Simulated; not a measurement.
# Angle-resolved view of four-layer ZrHBr, part 2 of 3

How far below the vacuum do the levels of four-layer ZrHBr lie, and where along the normal do they sit?

DFT, PBEsol, plane-wave PAW, default files, scalar-relativistic.

So far: Set-up; Bands by layer.

## (2) Bands by layer (continued)

Sums over each group's atoms; a table of it gives point samples, which can step over narrow peaks. Table of DOS of the group by E, zero at the Fermi level; 7 of 12 lines; values in states/eV:

| E (eV) | other layers: Br 4p | other layers: Zr 4d | other layers: H 1s | layer 1: Br 4p | layer 2: Zr 4d | other layers: Zr 5s | layer 3: H 1s |
| --- | --- | --- | --- | --- | --- | --- | --- |
| -29 | 0 | 0 | 0 | 0 | 0 | 0 | 0 |
| -28 | 0.0924 | 0.0492 | 0.311 | 0.0141 | 0.00731 | 0.0334 | 0.0459 |
| -27 | 5.9e-4 | 4.4e-4 | 8.2e-5 | 5.8e-5 | 4.8e-5 | 1.6e-4 | 7.9e-6 |
| -26 | 0 | 0 | 0 | 0 | 0 | 0 | 0 |
| -25 | 0 | 0 | 0 | 0 | 0 | 0 | 0 |
| -24 | 0 | 0 | 0 | 0 | 0 | 0 | 0 |
| -23 | 0 | 0 | 0 | 0 | 0 | 0 | 0 |
| -22 | 0 | 0 | 0 | 0 | 0 | 0 | 0 |
| -21 | 0 | 0 | 0 | 0 | 0 | 0 | 0 |
| -20 | 0 | 0 | 0 | 0 | 0 | 0 | 0 |
| -19 | 0 | 0 | 0 | 0 | 0 | 0 | 0 |
| -18 | 2.5e-4 | 6.3e-4 | 2.3e-5 | 0 | 2.8e-6 | 0.00749 | 3.0e-6 |
| -17 | 0.138 | 0.967 | 0.0247 | 0.0170 | 0.124 | 0.951 | 0.00306 |
| -16 | 0 | 0 | 0 | 0 | 0 | 0 | 0 |
| -15 | 0 | 0 | 0 | 0 | 0 | 0 | 0 |
| -14 | 0 | 0 | 0 | 0 | 0 | 0 | 0 |
| -13 | 0 | 0 | 0 | 0 | 0 | 0 | 0 |
| -12 | 0 | 0 | 0 | 0 | 0 | 0 | 0 |
| -11 | 0 | 0 | 0 | 0 | 0 | 0 | 0 |
| -10 | 0 | 0 | 0 | 0 | 0 | 0 | 0 |
| -9 | 8.1e-4 | 4.8e-5 | 0.00114 | 2.8e-5 | 0 | 0.00103 | 8.1e-5 |
| -8 | 0.420 | 0.117 | 0.888 | 0.0442 | 0.0149 | 0.664 | 0.123 |
| -7 | 7.34 | 1.92 | 1.29 | 0.693 | 0.238 | 0.761 | 0.201 |
| -6 | 8.19 | 3.04 | 3.15 | 1.15 | 0.389 | 0.373 | 0.353 |
| -5 | 10.3 | 3.61 | 1.94 | 1.93 | 0.617 | 0.211 | 0.309 |
| -4 | 9.56 | 1.83 | 0.638 | 1.22 | 0.239 | 0.0223 | 0.0672 |
| -3 | 8.0e-5 | 1.9e-5 | 1.3e-5 | 8.3e-6 | 2.6e-6 | 0 | 0 |
| -2 | 0.236 | 2.47 | 0.0286 | 0.0337 | 0.343 | 0.181 | 0.00356 |
| -1 | 0.307 | 5.22 | 0.0755 | 0.0457 | 0.759 | 0.278 | 0.0108 |
| 0 | 0.318 | 5.97 | 0.0218 | 0.0459 | 0.845 | 0.0488 | 0.00287 |
| 1 | 0.638 | 5.75 | 0.0187 | 0.0900 | 0.771 | 0.0372 | 0.00214 |

Simulated valence spectra by photon energy, shown to 13 eV, since a deeper line would dwarf them at some energies; the 100 % can be that line's tail at the edge; this run's widths, added to any smearing of the DOS itself: Gaussian 0.6 eV, Lorentzian 0.05 eV plus 0.08 an eV of depth. Table of intensity by binding energy, zero at the Fermi level; values in % of the maximum within 13 eV:

| binding energy (eV) | 21.2 eV | 60 eV | 900 eV | 1486.7 eV | 8047.8 eV |
| --- | --- | --- | --- | --- | --- |
| -1.0 | 1.07 | 1.94 | 1.46 | 1.42 | 1.68 |
| -0.5 | 2.73 | 4.74 | 3.08 | 2.65 | 2.22 |
| 0.0 | 17.0 | 29.2 | 16.8 | 12.7 | 5.96 |
| 0.5 | 39.7 | 68.4 | 38.7 | 29.0 | 12.9 |
| 1.0 | 38.5 | 66.6 | 37.7 | 28.6 | 14.0 |
| 1.5 | 32.9 | 56.6 | 33.0 | 25.8 | 16.0 |
| 2.0 | 24.2 | 40.4 | 24.5 | 19.7 | 13.2 |
| 2.5 | 7.79 | 10.8 | 8.31 | 7.62 | 7.07 |
| 3.0 | 10.8 | 11.3 | 11.5 | 11.4 | 11.7 |
| 3.5 | 33.6 | 30.3 | 34.8 | 35.0 | 34.9 |
| 4.0 | 72.2 | 64.8 | 73.9 | 74.5 | 74.1 |
| 4.5 | 98.5 | 95.6 | 98.9 | 99.1 | 99.0 |
| 5.0 | 89.0 | 92.0 | 88.5 | 88.0 | 88.5 |
| 5.5 | 66.9 | 69.7 | 66.9 | 66.7 | 68.9 |
| 6.0 | 68.0 | 76.9 | 65.9 | 65.4 | 67.6 |
| 6.5 | 66.5 | 76.7 | 64.3 | 63.9 | 66.4 |
| 7.0 | 50.5 | 59.5 | 50.0 | 50.2 | 55.4 |
| 7.5 | 30.6 | 42.2 | 30.0 | 30.2 | 37.1 |
| 8.0 | 15.4 | 24.7 | 15.3 | 15.7 | 22.0 |
| 8.5 | 7.58 | 13.3 | 8.16 | 8.52 | 13.0 |
| 9.0 | 4.01 | 7.36 | 4.99 | 5.27 | 8.21 |
| 9.5 | 2.48 | 5.05 | 3.69 | 3.94 | 6.40 |
| 10.0 | 1.75 | 4.17 | 3.12 | 3.39 | 5.88 |
| 10.5 | 1.32 | 3.80 | 2.87 | 3.16 | 5.87 |
| 11.0 | 1.05 | 3.69 | 2.78 | 3.10 | 6.15 |
| 11.5 | - | 3.77 | 2.81 | 3.17 | 6.70 |
| 12.0 | - | 3.99 | 2.94 | 3.36 | 7.53 |
| 12.5 | - | 4.39 | 3.19 | 3.68 | 8.72 |

Maxima picked by a test of local sharpness, so broad peaks and shoulders can be missing; peaks within 0.45 eV of a curve's cut are left out. Valence peaks, by row:

| photon energy (eV) | binding energy (eV) | height (% of the maximum within 13 eV) | main shell | its share (%) |
| --- | --- | --- | --- | --- |
| 21.2 | 6.2 | 69.64 | Br 4p | 68.76 |
| 21.2 | 4.6 | 100 | Br 4p | 75.55 |
| 21.2 | 1.65 | 34.49 | Zr 4d | 84.92 |
| 21.2 | 0.75 | 45.05 | Zr 4d | 90.62 |
| 60 | 27.6 | 225.7 | Zr 4p | 98.91 |
| 60 | 16.9 | 81.38 | Br 4s | 90.61 |
| 60 | 6.25 | 80.6 | Br 4p | 36.11 |
| 60 | 4.7 | 100 | Br 4p | 44.58 |
| 60 | 1.65 | 59.08 | Zr 4d | 88.05 |
| 60 | 0.75 | 77.82 | Zr 4d | 92.87 |
| 900 | 27.6 | 193.6 | Zr 4p | 99.39 |
| 900 | 16.9 | 51.49 | Br 4s | 90.07 |
| 900 | 6.2 | 66.8 | Br 4p | 75.81 |
| 900 | 4.6 | 100 | Br 4p | 80.6 |
| 900 | 1.65 | 34.71 | Zr 4d | 79.75 |
| 900 | 0.75 | 43.9 | Zr 4d | 88.01 |
| 1487 | 27.6 | 223.6 | Zr 4p | 99.44 |
| 1487 | 16.9 | 62.57 | Br 4s | 91.89 |
| 1487 | 6.2 | 66.15 | Br 4p | 80.49 |
| 1487 | 4.6 | 100 | Br 4p | 85.02 |
| 1487 | 1.65 | 27.26 | Zr 4d | 71.7 |
| 1487 | 0.75 | 33.03 | Zr 4d | 82.63 |
| 8048 | 27.6 | 313.5 | Zr 4p | 99.11 |
| 8048 | 16.9 | 213.2 | Br 4s | 96.72 |
| 8048 | 6.2 | 68.17 | Br 4p | 80.3 |
| 8048 | 4.6 | 100 | Br 4p | 87.95 |
| 8048 | 1.7 | 17.28 | Br 4p | 31.85 |
| 8048 | 0.8 | 14.99 | Zr 4d | 40.72 |

The planar mean, electrostatic potential oscillates, so the rows of the table below give means over windows of 2.33 Å about each position, cut where the curve ends. Its first 14 maxima inside the range that stand out by 2 % of the span (Å: eV): 9.6: -4.31, 11.9: 0.190, 14.4: -4.50, 16.8: 2.68, 19.1: -4.41, 21.4: 0.144, 23.9: -4.44, 26.2: 2.67, 28.6: -4.44, 31.0: 0.144, 33.4: -4.41, 35.7: 2.68, 38.0: -4.50, 40.5: 0.190. Its first 14 minima: 8.7: -13.5, 10.6: -15.9, 13.4: -16.0, 15.2: -13.5, 18.2: -13.6, 20.1: -16.0, 22.9: -16.0, 24.8: -13.5, 27.7: -13.5, 29.6: -16.0, 32.4: -16.0, 34.2: -13.6, 37.3: -13.5, 39.1: -16.0.

From the Fermi level. The planar mean, electrostatic potential by z; means over each step:

| z (Å) | planar mean, electrostatic potential (eV) |
| --- | --- |
| 1.17 | 3.55 |
| 3.50 | 3.55 |
| 5.83 | 3.52 |
| 8.16 | -4.85 |
| 10.48 | -9.63 |
| 12.82 | -8.07 |
| 15.14 | -7.41 |
| 17.48 | -4.14 |
| 19.80 | -10.1 |
| 22.13 | -7.54 |
| 24.46 | -8.29 |
| 26.80 | -3.24 |
| 29.12 | -10.5 |
| 31.45 | -7.00 |
| 33.79 | -9.20 |
| 36.12 | -2.33 |
| 38.45 | -10.8 |
| 40.77 | -6.49 |
| 43.10 | -10.00 |
| 45.44 | 2.19 |
| 47.77 | 3.55 |
| 50.09 | 3.55 |

The intensity has structure finer than the step of the table below, so its rows give means over 2 eV, whole bins alone (the curve runs from -29.9 to 1.43 eV). Peaks (eV: height): Br K-beta valence -4.9: 100.0; Br K-beta valence, E along x -4.8: 99.1; Br K-beta valence, E along y -4.8: 99.1; Br K-beta valence, E along z -5.1: 103; Br L3-N1 -16.9: 99.9.

Shapes are the site's partial DOS without matrix elements, which overweights lines from ligand s bands. The intensity by emission energy less the core level's binding energy, zero at the Fermi level; means over each step; values in % of the unpolarised maximum:

| emission energy less the core level's binding energy (eV) | Br K-beta valence | Br K-beta valence, E along x | Br K-beta valence, E along y | Br K-beta valence, E along z | Br L3-N1 | Zr L-beta2 |
| --- | --- | --- | --- | --- | --- | --- |
| -28 | 1.08 | 1.01 | 1.01 | 1.22 | 1.73 | 1.01 |
| -26 | 1.08 | 1.03 | 1.03 | 1.17 | 2.16 | 0.909 |
| -24 | 1.06 | 1.04 | 1.04 | 1.11 | 3.22 | 0.814 |
| -22 | 1.23 | 1.22 | 1.22 | 1.25 | 6.08 | 1.03 |
| -20 | 1.57 | 1.57 | 1.57 | 1.58 | 16.0 | 1.76 |
| -18 | 2.19 | 2.21 | 2.21 | 2.16 | 62.8 | 4.32 |
| -16 | 2.99 | 2.99 | 2.99 | 2.98 | 67.4 | 5.07 |
| -14 | 4.32 | 4.28 | 4.28 | 4.40 | 17.1 | 3.08 |
| -12 | 7.37 | 7.25 | 7.25 | 7.60 | 6.46 | 3.66 |
| -10 | 15.7 | 15.4 | 15.4 | 16.5 | 3.68 | 7.16 |
| -8 | 43.7 | 43.0 | 43.0 | 45.0 | 3.86 | 23.7 |
| -6 | 87.5 | 86.1 | 86.1 | 90.2 | 4.68 | 51.4 |
| -4 | 82.4 | 84.4 | 84.4 | 78.3 | 3.12 | 50.8 |
| -2 | 32.1 | 32.7 | 32.7 | 30.9 | 1.42 | 71.5 |
| 0 | 13.3 | 12.9 | 12.9 | 14.1 | 0.827 | 65.5 |

The spectra weight each projected shell by its atomic cross section (Dirac–Hartree–Slater) and angular factor, for linear light with the analyser at 0° from the polarisation. Broadening, on top of any smearing of the DOS itself: a Gaussian of 0.6 eV and a Lorentzian of 0.05 eV plus 0.08 times the binding energy (full widths), Fermi edge at 300 K. Each atom is damped by exp[−depth/(λ cos θ)], θ = 0° from the normal, λ from the universal curve. Curves are cut 10 eV under the photon energy, above any shell that the free atom's threshold puts out of reach, or at the lower edge of the window: 11.2 eV at 21.2 eV, 29.9 eV at 60 eV, 29.9 eV at 900 eV, 29.9 eV at 1486.7 eV and 29.9 eV at 8047.8 eV. A star in tables and legends marks shells that hold the states left over by the projection (0.7 % of the filled ones), a stand-in for orbitals that the files don't project on. Dipole terms alone, which is rough above 3 keV; no background, satellites or final-state effects.

Share of each shell in the spectrum's area (%), by photon energy:

| shell | 21.2 eV | 60 eV | 900 eV | 1486.7 eV | 8047.8 eV |
| --- | --- | --- | --- | --- | --- |
| Br 4s | 0.0 | 14.2 | 11.1 | 12.6 | 29.6 |
| Br 4p | 59.9 | 10.2 | 22.6 | 21.9 | 14.8 |
| Zr 5s | 0.1 | 1.0 | 0.6 | 0.7 | 1.7 |
| Zr 4p | 0.0 | 51.3 | 54.3 | 57.5 | 52.7 |
| Zr 4d | 32.5 | 17.1 | 11.2 | 7.3 | 1.1 |
| H 1s | 7.4 | 6.1 | 0.0 | 0.0 | 0.0 |

Regions along c: top from 41.5 to 47.7 Å, middle from 24.0 to 28.5 Å.

States with weight above 0.08 nearest the zero at Γ of the zone, within the window kept, -8.0 to 2.0 eV (levels that the program groups as degenerate share a row):

| E (eV) | weight, total | weight, top | weight, middle |
| --- | --- | --- | --- |
| -0.75 | 1.00 | 0.11 | 0.03 |
| -0.65 | 1.00 | 0.03 | 0.11 |
| 0.03 | 2.00 | 0.06 | 0.06 |
| 0.03 | 2.00 | 0.20 | 0.03 |
| 0.04 | 2.00 | 0.30 | 0.01 |
| 0.04 | 2.00 | 0.16 | 0.04 |
| 0.47 | 2.00 | 0.12 | 0.10 |
| 0.48 | 2.00 | 0.30 | 0.04 |
| 0.51 | 2.00 | 0.28 | 0.04 |
| 0.52 | 2.00 | 0.10 | 0.11 |

The largest force component on a free atom is 0.090 eV/Å, so the geometry isn't quite at rest for these settings. At the Fermi level the DOS is 7.91 states/eV a cell, and on the broadened curves Zr 4d holds 91 % of the total there.

Measured cost: 37 s on 8 threads of Arm Neoverse V2, shared host (SCF, states at listed k-points and DOS, PBEsol, ZrHBr, 24 atoms, k-mesh 12×12×1, cutoff 420 eV).

[end of part 2 of 3]

[Hosts, paths, dates, database ids (printed as entryN), source tags and the programs' standing remarks are cut or masked in the printed files.]

[Maps of the electrostatic potential energy from the program leave out the sawtooth potential of an applied field or a dipole correction, so their vacuum need not be flat; work functions include it.]
